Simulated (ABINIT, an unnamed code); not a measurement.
# Lattice dynamics of Gd (Gadolinium) in two programs, part 2 of 4

Aim: the phonon dispersion of Gd (Gadolinium), checked by a second program.

ABINIT 10.8.3; DFT PBE, scalar-relativistic, plane waves, PseudoDojo norm-conserving, 4f in core pseudopotentials.

So far. Step 3 (Relaxation): The volume changes by -0.8 % in this run and stands -0.8 % from the first cell. Step 4 (Self-consistent run for the response): The cell stands at -0.22 GPa: the relaxation ran with a smoothed and higher cutoff, and the difference is a stress of the finite basis. The relaxed cell has a = 3.636, c = 5.734 Å (conventional setting).

## 5. Zone-centre response

At q = 0 one unit cell holds all displacements. The response is solved for single atoms along the cell's directions, and symmetry skips those that follow from others. The crystal is treated as a metal, which screens a static field, so no field response is asked.

dfpt_gamma.abi reads:

```

# common to the responses
getwfk_filepath "gso_WFK"
kptopt 2
nqpt 1
qpt 0.0 0.0 0.0
asr 0
chneut 0

# displacements
rfphon 1
rfatpol 1 2
rfdir 1 1 1
tolvrs 1.0d-10
prtwf 0
prtpot 1

# basis, mesh and filling
ecut 22.0
ngkpt 12 12 6
nshiftk 1
shiftk 0.0 0.0 0.0
istwfk *1
occopt 7
tsmear 0.01
nband 18
nstep 100
diemac 1000000.0
prtebands 0
prtgsr 0

# cell and atoms
acell 3*1.0 Angstrom
rprim 
    3.636015105 0.0 0.0
    -1.818007552 3.148881449 0.0
    0.0 0.0 5.733774972
ntypat 1
znucl 64
natom 2
typat 1 1
xred 
    1/3 2/3 0.25
    2/3 1/3 0.75
pp_dirpath "./pseudo"
pseudos "Gd.upf"
```

Launch:

```console
OMP_NUM_THREADS=1 mpirun -n 16 abinit dfpt_gamma.abi > dfpt_gamma.log
```

Numbers of over 12 decimals in the logs are rounded to 6 here.

dfpt_gamma.abo, the main output file:

```text
[banners, grids, parts of the stress and lines that vanish by symmetry left out]
- input  file    -> dfpt_gamma.abi
- output file    -> dfpt_gamma.abo
- root for input  files -> dfpt_gammai
- root for output files -> dfpt_gammao

 Symmetries : space group P6_3/m m c (#194); Bravais hP (primitive hexag.)
================================================================================
 Values of the parameters that define the memory need of the present run (RF).
     intxc =       0      iscf =       7    lmnmax =       7     lnmax =       7
     mgfft =      48  mpssoang =       4    mqgrid =    3001     natom =       2
  nloc_mem =       1    nspden =       1   nspinor =       1    nsppol =       1
      nsym =      24    n1xccc =    2501    ntypat =       1    occopt =       7
   xclevel =       2
-    mband =          18        mffmem =           1         mkmem =          28
-   mkqmem =          28        mk1mem =          28           mpw =        2214
      nfft =       43200          nkpt =         436
- my_mband =          18
================================================================================
================================================================================

--------------------------------------------------------------------------------
------------- Echo of variables that govern the present computation ------------
--------------------------------------------------------------------------------
-
- outvars: echo of selected default values
-   iomode0 =  0 , fftalg0 =312 , wfoptalg0 =  0
-
- outvars: echo of global parameters not present in the input file
-  max_nthreads =    1
-
 -outvars: echo values of preprocessed input variables
 [... echo left out ...]
================================================================================

 chkinp: Checking input parameters for consistency.

[...]
== DATASET  1 ==================================================================
-   mpi_nproc: 16, omp_nthreads: 1 (-1 if OMP is not activated)

--- !DatasetInfo
iteration_state: {dtset: 1, }
dimensions: {natom: 2, nkpt: 436, mband: 18, nsppol: 1, nspinor: 1, nspden: 1, mpw: 2214, }
cutoff_energies: {ecut:  22.0, pawecutdg:  -1.0, }
electrons: {nelect:   2.20000000E+01, charge:   0.00000000E+00, occopt:   7.00000000E+00, tsmear:   1.00000000E-02, }
meta: {optdriver: 1, rfphon: 1, }
...

 mkfilename: getwfk from: gso_WFK

 Real(R)+Recip(G) space primitive vectors, cartesian coordinates (Bohr,Bohr^-1):
 R(1)=  6.8710727  0.0000000  0.0000000  G(1)=  0.1455377  0.0840262  0.0000000
 R(2)= -3.4355364  5.9505235  0.0000000  G(2)=  0.0000000  0.1680524  0.0000000
 R(3)=  0.0000000  0.0000000 10.8352644  G(3)=  0.0000000  0.0000000  0.0922912
 Unit cell volume ucvol=  4.4301582E+02 bohr^3
 Angles (23,13,12)=  9.00000000E+01  9.00000000E+01  1.20000000E+02 degrees
 setup1 : take into account q-point for computing boxcut.

 getcut: wavevector=  0.0000  0.0000  0.0000  ngfft=  30  30  48
         ecut(hartree)=     22.000   => boxcut(ratio)=   2.06939

--- Pseudopotential description ------------------------------------------------
- pspini: atom type   1  psp file is ./pseudo/Gd.upf

   1.29254501E+03                                ecore*ucvol(ha*bohr**3)
--------------------------------------------------------------------------------

 ==>  initialize data related to q vector <==

 The list of irreducible perturbations for this q vector is:
    1)    idir= 1    ipert=   1
    2)    idir= 3    ipert=   1

[...]
The perturbation idir=   2  ipert=   1 is
 symmetric of a previously calculated perturbation.
 So, its SCF calculation is not needed.

 The perturbation idir=   1  ipert=   2 is
 symmetric of a previously calculated perturbation.
 So, its SCF calculation is not needed.

 The perturbation idir=   2  ipert=   2 is
 symmetric of a previously calculated perturbation.
 So, its SCF calculation is not needed.

 The perturbation idir=   3  ipert=   2 is
 symmetric of a previously calculated perturbation.
 So, its SCF calculation is not needed.

--------------------------------------------------------------------------------
 Perturbation wavevector (in red.coord.)   0.000000  0.000000  0.000000
 Perturbation : displacement of atom   1   along direction   1
 Found     2 symmetries that leave the perturbation invariant.

[...]
dfpt_looppert : total number of electrons, from k and k+q
  fully or partially occupied states are    2.200000E+01 and    2.200000E+01.
 Initialisation of the first-order wave-functions :
  ireadwf=   0

--- !BeginCycle
iteration_state: {dtset: 1, }
solver: {iscf: 7, nstep: 100, nline: 4, wfoptalg: 0, }
tolerances: {tolvrs: 1.00E-10, }
...

     iter   2DEtotal(Ha)        deltaE(Ha) residm    vres2
-ETOT  1   9.000925     -3.613E+03 1.545E+03 1.759E+02
 ETOT  2  0.728789     -8.272E+00 6.780E+01 1.020E+02
 ETOT  3  0.485890     -2.429E-01 7.302E+00 9.696E+00
 ETOT  4  0.472101     -1.379E-02 9.983E+00 3.223E-02
 ETOT  5  0.471666     -4.346E-04 3.432E+00 1.521E-02
[...]
At SCF step   12       vres2   =  4.30E-11 < tolvrs=  1.00E-10 =>converged.
[...]
Mean square residual over all n,k,spin=   35.889E-05; max=  11.720E-01

 Thirteen components of 2nd-order total energy (hartree) are
 1,2,3: 0th-order hamiltonian combined with 1st-order wavefunctions
     kin0=   6.78525956E+02 eigvalue=   1.23010819E+02  local=  -4.04123261E+02
 4,5,6: 1st-order hamiltonian combined with 1st and 0th-order wfs
 loc psp =  -1.28036014E+03  Hartree=   3.03884359E+02     xc=  -8.50876803E+01
 note that "loc psp" includes a xc core correction that could be resolved
 7,8,9: eventually, occupation + non-local contributions
    edocc=   1.29762903E+02     enl0=   2.87562611E+03   enl1=  -5.96283826E+03
 1-9 gives the relaxation energy (to be shifted if some occ is /=2.0)
   erelax=  -3.62159920E+03
 10,11,12 Non-relaxation  contributions : frozen-wavefunctions and Ewald
 fr.local=   6.21639993E+02 fr.nonlo=   2.98131697E+03  Ewald=   8.69964982E+00
 13,14 Frozen wf xc core corrections (1) and (2)
 frxc 1  =  -1.28544068E+02  frxc 2 =   1.38958272E+02
 Resulting in :
 2DEtotal=    0.4716212742E+00 Ha. Also 2DEtotal=    0.128334686543E+02 eV
    (2DErelax=   -3.6215991973E+03 Ha. 2DEnonrelax=    3.6220708186E+03 Ha)
    (  non-var. 2DEtotal :    4.7161593667E-01 Ha)

[...]
Perturbation wavevector (in red.coord.)   0.000000  0.000000  0.000000
 Perturbation : displacement of atom   1   along direction   3
 Found     6 symmetries that leave the perturbation invariant.

--------------------------------------------------------------------------------

--------------------------------------------------------------------------------

 dfpt_looppert : total number of electrons, from k and k+q
  fully or partially occupied states are    2.200000E+01 and    2.200000E+01.
 Initialisation of the first-order wave-functions :
  ireadwf=   0

--- !BeginCycle
iteration_state: {dtset: 1, }
solver: {iscf: 7, nstep: 100, nline: 4, wfoptalg: 0, }
tolerances: {tolvrs: 1.00E-10, }
...

     iter   2DEtotal(Ha)        deltaE(Ha) residm    vres2
-ETOT  1   39.761875827899     -9.259E+03 3.087E+03 6.584E+04
[...]
ETOT 12   3.407304     -1.492E-10 9.414E-02 3.755E-08
 ETOT 13   3.407304      2.183E-11 4.153E-02 6.382E-11

 At SCF step   13       vres2   =  6.38E-11 < tolvrs=  1.00E-10 =>converged.
[...]
Mean square residual over all n,k,spin=   51.677E-06; max=  41.534E-03

 Thirteen components of 2nd-order total energy (hartree) are
 1,2,3: 0th-order hamiltonian combined with 1st-order wavefunctions
     kin0=   1.70169169E+03 eigvalue=   3.01683583E+02  local=  -1.00929334E+03
 4,5,6: 1st-order hamiltonian combined with 1st and 0th-order wfs
 loc psp =  -3.82142786E+03  Hartree=   1.07818260E+03     xc=  -2.14876488E+02
 note that "loc psp" includes a xc core correction that could be resolved
 7,8,9: eventually, occupation + non-local contributions
    edocc=   3.15606487E+02     enl0=   7.12274617E+03   enl1=  -1.47700536E+04
 1-9 gives the relaxation energy (to be shifted if some occ is /=2.0)
   erelax=  -9.29574071E+03
 10,11,12 Non-relaxation  contributions : frozen-wavefunctions and Ewald
 fr.local=   1.52761754E+03 fr.nonlo=   7.38583132E+03  Ewald=   3.59686094E+02
 13,14 Frozen wf xc core corrections (1) and (2)
 frxc 1  =  -3.19806937E+02  frxc 2 =   3.45819993E+02
 Resulting in :
 2DEtotal=    0.3407303542E+01 Ha. Also 2DEtotal=    0.927174527490E+02 eV
    (2DErelax=   -9.2957407077E+03 Ha. 2DEnonrelax=    9.2991480112E+03 Ha)
    (  non-var. 2DEtotal :    3.4073053055E+00 Ha)

[...]
---- first-order wavefunction calculations are completed ----

 ==> Compute Derivative Database <==

 [... matrices left out ...]
  Phonon wavevector (reduced coordinates) :  0.00000  0.00000  0.00000
 Phonon energies in Hartree :
  -1.225977E-05 -1.225977E-05  1.339098E-05  2.645030E-04  2.645030E-04
   4.497936E-04
 Phonon frequencies in cm-1    :
- -2.690708E+00 -2.690708E+00  2.938980E+00  5.805170E+01  5.805170E+01
-  9.871828E+01

== END DATASET(S) ==============================================================
================================================================================

 -outvars: echo values of variables after computation
            acell      1.8897261259E+00  1.8897261259E+00  1.8897261259E+00 Bohr
           etotal      3.4073035424E+00
            fcart      0.0000000000E+00  0.0000000000E+00  0.0000000000E+00
           strten      0.0000000000E+00  0.0000000000E+00  0.0000000000E+00
================================================================================
```

This step gave:

```
largest acoustic frequency at the zone centre before the sum rule : 2.94 cm⁻¹
highest optical zone-centre mode (no LO-TO term)                  : 98.72 cm⁻¹
lowest optical zone-centre mode                                   : 58.05 cm⁻¹
```

The acoustic modes at Γ come out as far as 2.9 cm⁻¹ from zero, where they should vanish, a small numerical error.

## 6. Linear response on the mesh

Linear response treats each wavevector of the 3×3×2 mesh in the unit cell; the first-order potentials are kept for the electron-phonon matrix elements.

dfpt_q.abi reads:

```
ndtset 5

# wavevectors
qpt1 0.3333333333 0.0 0.0
qpt2 0.3333333333 0.3333333333 0.0
qpt3 0.0 0.0 0.5
qpt4 0.3333333333 0.0 0.5
qpt5 0.3333333333 0.3333333333 0.5

# displacements
getwfk_filepath "gso_WFK"
getwfq_filepath "gso_WFK"
kptopt 3
nqpt 1
rfphon 1
rfatpol 1 2
rfdir 1 1 1
tolvrs 1.0d-10
prtwf 0
prtpot 1

# basis, mesh and filling
ecut 22.0
ngkpt 12 12 6
nshiftk 1
shiftk 0.0 0.0 0.0
istwfk *1
occopt 7
tsmear 0.01
nband 18
nstep 100
diemac 1000000.0
prtebands 0
prtgsr 0

# cell and atoms
acell 3*1.0 Angstrom
rprim 
    3.636015105 0.0 0.0
    -1.818007552 3.148881449 0.0
    0.0 0.0 5.733774972
ntypat 1
znucl 64
natom 2
typat 1 1
xred 
    1/3 2/3 0.25
    2/3 1/3 0.75
pp_dirpath "./pseudo"
pseudos "Gd.upf"
```

Launch:

```console
OMP_NUM_THREADS=1 mpirun -n 16 abinit dfpt_q.abi > dfpt_q.log
```

dfpt_q.abo, the main output file:

```text
[banners, grids, parts of the stress and lines that vanish by symmetry left out]
- input  file    -> dfpt_q.abi
- output file    -> dfpt_q.abo
- root for input  files -> dfpt_qi
[...]
DATASET    1 : space group P6_3/m m c (#194); Bravais hP (primitive hexag.)
[...]
nfft =       43200          nkpt =         864
[...]
DATASET    2 : space group P6_3/m m c (#194); Bravais hP (primitive hexag.)
[...]
nfft =       43200          nkpt =         864
[...]
DATASET    3 : space group P6_3/m m c (#194); Bravais hP (primitive hexag.)
[...]
nfft =       43200          nkpt =         864
[...]
DATASET    4 : space group P6_3/m m c (#194); Bravais hP (primitive hexag.)
[...]
nfft =       43200          nkpt =         864
[...]
DATASET    5 : space group P6_3/m m c (#194); Bravais hP (primitive hexag.)
[...]
nfft =       43200          nkpt =         864
[...]
== DATASET  1 ==================================================================
[...]
cutoff_energies: {ecut:  22.0, pawecutdg:  -1.0, }
[...]
Perturbation : displacement of atom   1   along direction   1
[...]
-ETOT  1   32.385432018035     -3.743E+03 1.249E+03 2.121E+05
 ETOT  2   35.470276723543      3.085E+00 1.208E+02 3.209E+05
 ETOT  3   2.143195     -3.333E+01 2.232E+01 2.322E+03
 ETOT  4   1.883098     -2.601E-01 1.964E+01 3.202E+01
 ETOT  5   1.877965     -5.133E-03 6.243E+00 3.238E+00
[...]
At SCF step   15       vres2   =  7.56E-11 < tolvrs=  1.00E-10 =>converged.
[...]
Perturbation : displacement of atom   1   along direction   2
[...]
-ETOT  1   9.602327     -3.631E+03 1.205E+03 1.554E+02
[...]
At SCF step   14       vres2   =  1.49E-11 < tolvrs=  1.00E-10 =>converged.
[...]
Perturbation : displacement of atom   1   along direction   3
[...]
-ETOT  1   27.360981988069     -9.136E+03 3.005E+03 8.996E+03
[...]
At SCF step   15       vres2   =  1.71E-11 < tolvrs=  1.00E-10 =>converged.
[...]
Phonon wavevector (reduced coordinates) :  0.33333  0.00000  0.00000
 Phonon energies in Hartree :
[...]
Phonon frequencies in cm-1    :
-  4.657013E+01  4.959471E+01  8.233504E+01  8.354191E+01  8.944648E+01
-  9.782974E+01
[...]
== DATASET  2 ==================================================================
[...]
cutoff_energies: {ecut:  22.0, pawecutdg:  -1.0, }
[...]
Perturbation : displacement of atom   1   along direction   1
[...]
-ETOT  1   14.226699848105     -3.728E+03 1.221E+03 1.285E+04
[...]
At SCF step   13       vres2   =  8.61E-11 < tolvrs=  1.00E-10 =>converged.
[...]
Perturbation : displacement of atom   1   along direction   3
[...]
-ETOT  1   24.640865819362     -9.082E+03 2.941E+03 1.363E+03
[...]
Phonon wavevector (reduced coordinates) :  0.33333  0.33333  0.00000
 Phonon energies in Hartree :
[...]
Phonon frequencies in cm-1    :
-  7.297495E+01  7.297495E+01  7.333674E+01  7.333674E+01  9.024276E+01
-  9.997130E+01
[...]
== DATASET  3 ==================================================================
[...]
cutoff_energies: {ecut:  22.0, pawecutdg:  -1.0, }
[...]
Perturbation : displacement of atom   1   along direction   1
[...]
-ETOT  1   9.059964     -3.613E+03 1.104E+03 1.963E+02
[...]
Perturbation : displacement of atom   1   along direction   3
[...]
-ETOT  1   270.18438956353     -9.433E+03 3.017E+03 3.574E+06
[...]
Phonon wavevector (reduced coordinates) :  0.00000  0.00000  0.50000
 Phonon energies in Hartree :
[...]
Phonon frequencies in cm-1    :
-  4.330371E+01  4.330371E+01  4.330371E+01  4.330371E+01  8.061030E+01
-  8.061030E+01
[...]
== DATASET  4 ==================================================================
[...]
cutoff_energies: {ecut:  22.0, pawecutdg:  -1.0, }
[...]
Perturbation : displacement of atom   1   along direction   1
[...]
-ETOT  1   23.856208035593     -3.730E+03 1.155E+03 7.967E+04
[...]
Perturbation : displacement of atom   1   along direction   2
[...]
-ETOT  1   9.711993     -3.631E+03 1.199E+03 1.528E+02
[...]
Perturbation : displacement of atom   1   along direction   3
[...]
-ETOT  1   63.068182481541     -9.172E+03 3.373E+03 2.273E+05
[...]
Phonon wavevector (reduced coordinates) :  0.33333  0.00000  0.50000
 Phonon energies in Hartree :
[...]
Phonon frequencies in cm-1    :
-  6.350569E+01  6.351009E+01  6.594416E+01  6.594416E+01  9.777532E+01
-  9.777818E+01
[...]
== DATASET  5 ==================================================================
[...]
cutoff_energies: {ecut:  22.0, pawecutdg:  -1.0, }
[...]
Perturbation : displacement of atom   1   along direction   1
[...]
-ETOT  1   12.511061418036     -3.725E+03 1.197E+03 5.817E+03
[...]
At SCF step   15       vres2   =  5.87E-12 < tolvrs=  1.00E-10 =>converged.
[...]
Perturbation : displacement of atom   1   along direction   3
[...]
-ETOT  1   28.396087949887     -9.100E+03 3.369E+03 1.133E+04
[...]
ETOT 13   4.327550     -1.273E-10 7.081E+01 6.836E-10
 ETOT 14   4.327550     -2.547E-11 2.705E+02 1.050E-11
 At SCF step   14       vres2   =  1.05E-11 < tolvrs=  1.00E-10 =>converged.
[...]
Phonon wavevector (reduced coordinates) :  0.33333  0.33333  0.50000
 Phonon energies in Hartree :
[...]
Phonon frequencies in cm-1    :
-  4.332684E+01  4.332684E+01  9.501241E+01  9.501241E+01  9.890532E+01
-  9.890532E+01
[...]
strten3     0.0000000000E+00  0.0000000000E+00  0.0000000000E+00
           
================================================================================
```

Numbers from this step:

| Item | Value |
| --- | --- |
| lowest mode on the q mesh (acoustic ones at the zone centre apart) | 43.3 cm⁻¹ |

Frequencies (cm⁻¹) before the sum rule at the irreducible wavevectors but Γ, which is solved apart; negative means imaginary. Frequencies by wavevector:

```tsv
q (fractions)	star	mode 1	mode 2	mode 3	mode 4	mode 5	mode 6
0.3333 0 0	6	46.57	49.59	82.34	83.54	89.45	97.83
0.3333 0.3333 0	2	72.97	72.97	73.34	73.34	90.24	99.97
0 0 0.5	1	43.3	43.3	43.3	43.3	80.61	80.61
0.3333 0 0.5	6	63.51	63.51	65.94	65.94	97.78	97.78
0.3333 0.3333 0.5	2	43.33	43.33	95.01	95.01	98.91	98.91
```

[end of part 2 of 4]

[Host names and launcher messages were left out of these logs when they were recorded.]

[Logs are printed without paths, hosts, clocks, repeated set-up lines and the standing remarks that a program may print on its own settings, such as how far it seeks lower states.]

[Hosts, paths, dates, database ids (printed as entryN), source tags and the programs' standing remarks are cut or masked in the printed files.]
